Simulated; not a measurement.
## ZrB2 (P6/mmm): mode 8 E2g against volume, fitted and tested on a withheld row

System: ZrB2 (P6/mmm), 2 B and 1 Zr in the cell. From the study “ZrB2 (P6/mmm): zone-centre modes under pressure”.

Method: DFT LDA, scalar-relativistic, plane waves, PAW; PAW set soft_1. Settings shared by all rows: cutoff 420 eV. These are harmonic frequencies at zero temperature: anharmonic shifts, linewidths and thermal expansion are left out. The PAW files were made for PBE; the program adapts parts of them to the functional of the run, but their partial waves stay those of PBE, an approximation that was not tested in this session. Only the zone centre was solved, so an instability at another wavevector cannot show here.

Each mode is tracked from rest by its pattern, and modes that stay within 0.3 cm⁻¹ of each other stand once; shape and atoms are relaxed in each cell where symmetry leaves them free; all runs use 15×15×12 k points and Methfessel-Paxton smearing of 0.2 eV.

Results; the value marked ? is withheld:

```tsv
volume (Å³/atom)	mode 8 E2g (cm⁻¹)
8.8976	920.9
9.0953	894.2
9.293	868.5
9.4907	843.7
9.6885	819.7
9.7873	808.0
9.8862	796.6
10.084	?
10.282	752.4
10.479	731.4
```

**Question.** Choose a law, fit it, and give the withheld mode 8 E2g (volume = 10.084 Å³/atom).

**Law.** A mode obeys ln ω = const − γ ln V where its Grüneisen parameter γ is constant; over this range γ drifts, so a cubic in u = ln(V/9.7873) is fitted. In symbols, ln ω = c0 + c1 u + c2 u² + c3 u³, with mode 8 E2g in cm⁻¹.

**Fit.** Least squares on 9 rows gives c0 = 6.6946, c1 = -1.418, c2 = -0.55186 and c3 = -0.71903.

```tsv
volume (Å³/atom)	ln ω	computed	fit	computed − fit
8.8976	6.8254	920.9	920.90	0.00
9.0953	6.7959	894.2	894.17	0.03
9.293	6.7668	868.5	868.45	0.05
9.4907	6.7378	843.7	843.65	0.05
9.6885	6.7089	819.7	819.69	0.01
9.7873	6.6946	808.0	808.03	-0.03
9.8862	6.6804	796.6	796.55	0.05
10.282	6.6233	752.4	752.39	0.01
10.479	6.5950	731.4	731.40	0.00
```

At u = 0 the slope gives γ = −c1 = 1.42, and γ changes by −2 c2 = 1.1 per unit of ln V.

**Prediction.** At volume = 10.084 Å³/atom, the fit gives ln ω = 6.6517, so the law predicts 774.13 cm⁻¹. The computed value is 774.1 cm⁻¹, within one unit of its last digit of the prediction. The row lies between fitted rows, so this is an interpolation.

Wall times in the study that this comes from, which may hold more runs than are used here (LDA, ZrB2, 3 atoms, cutoff 420 eV), all on 4 threads of Arm Neoverse V1, shared host:

| run | k-mesh | runs | wall time |
| --- | --- | --- | --- |
| cell relaxation | 9×9×6 | 1 | 2.2 s |
| cell relaxation | 15×15×12 | 11 | 4 to 5 s each |
| DFPT phonons | 15×15×12 | 10 | 17 to 18 s each |

[Logs are printed without paths, hosts, clocks, repeated set-up lines and the standing remarks that a program may print on its own settings, such as how far it seeks lower states.]

[Hosts, paths, dates, database ids (printed as entryN), source tags and the programs' standing remarks are cut or masked in the printed files.]
